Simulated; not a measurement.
Entries from a set of simulations; values are calculated unless marked as measured.

```
Phonon-limited resistivity of Cu3Au (Pm-3m)
1.0
     3.78274    0.00000    0.00000
     0.00000    3.78274    0.00000
     0.00000    0.00000    3.78274
Cu Au
3 1
Direct
  0.00000 0.50000 0.50000
  0.50000 0.00000 0.50000
  0.50000 0.50000 0.00000
  0.00000 0.00000 0.00000
# method: DFT PBE, scalar-relativistic, plane waves, PAW; PAW set soft_1
# program: unnamed code
# settings of one run: cutoff 420 eV, 9×9×9 k-mesh, Methfessel-Paxton occupations, smearing width 0.2 eV, 12×12×12 scattering mesh, 3×3×3 q-mesh, PAW set soft 1
# cost: 7 runs, 20 min in all on 4 threads of Intel Xeon Platinum 8488C (Sapphire Rapids), shared host (the runs of this entry)
# notes: The resistivity is not converged: the component that moves most changes by 91 % between the two finest meshes at 300 K. No spin–orbit coupling, which matters for Au. In the run quoted no mode is imaginary at the wavevectors of the 3×3×3 mesh; wavevectors off that mesh are interpolated. Only scattering by harmonic phonons counts; impurities, grain boundaries and thermal expansion are left out.
# run: PBE, q 3×3×3, k 9×9×9, scattering 12×12×12
# coupling constant λ: 0.142
# log mean phonon energy ħω_log: 13.3 meV
# states at the Fermi level: 0.533 states/eV/spin/cell
# resistivity at 300 K: 5.26 μΩ cm
# Drude plasma energy: 5.71 eV
# resistivity times mean free path: 13.9 × 10⁻¹⁶ Ω m²
# Hall coefficient at 300 K: 5.5 × 10⁻¹¹ m³/C
# change between its two finest scattering meshes: λ 29 %, resistivity at 300 K 91 %
# time of that run: 13 min
```

[Logs are printed without paths, hosts, clocks, repeated set-up lines and the standing remarks that a program may print on its own settings, such as how far it seeks lower states.]

[Hosts, paths, dates, database ids (printed as entryN), source tags and the programs' standing remarks are cut or masked in the printed files.]
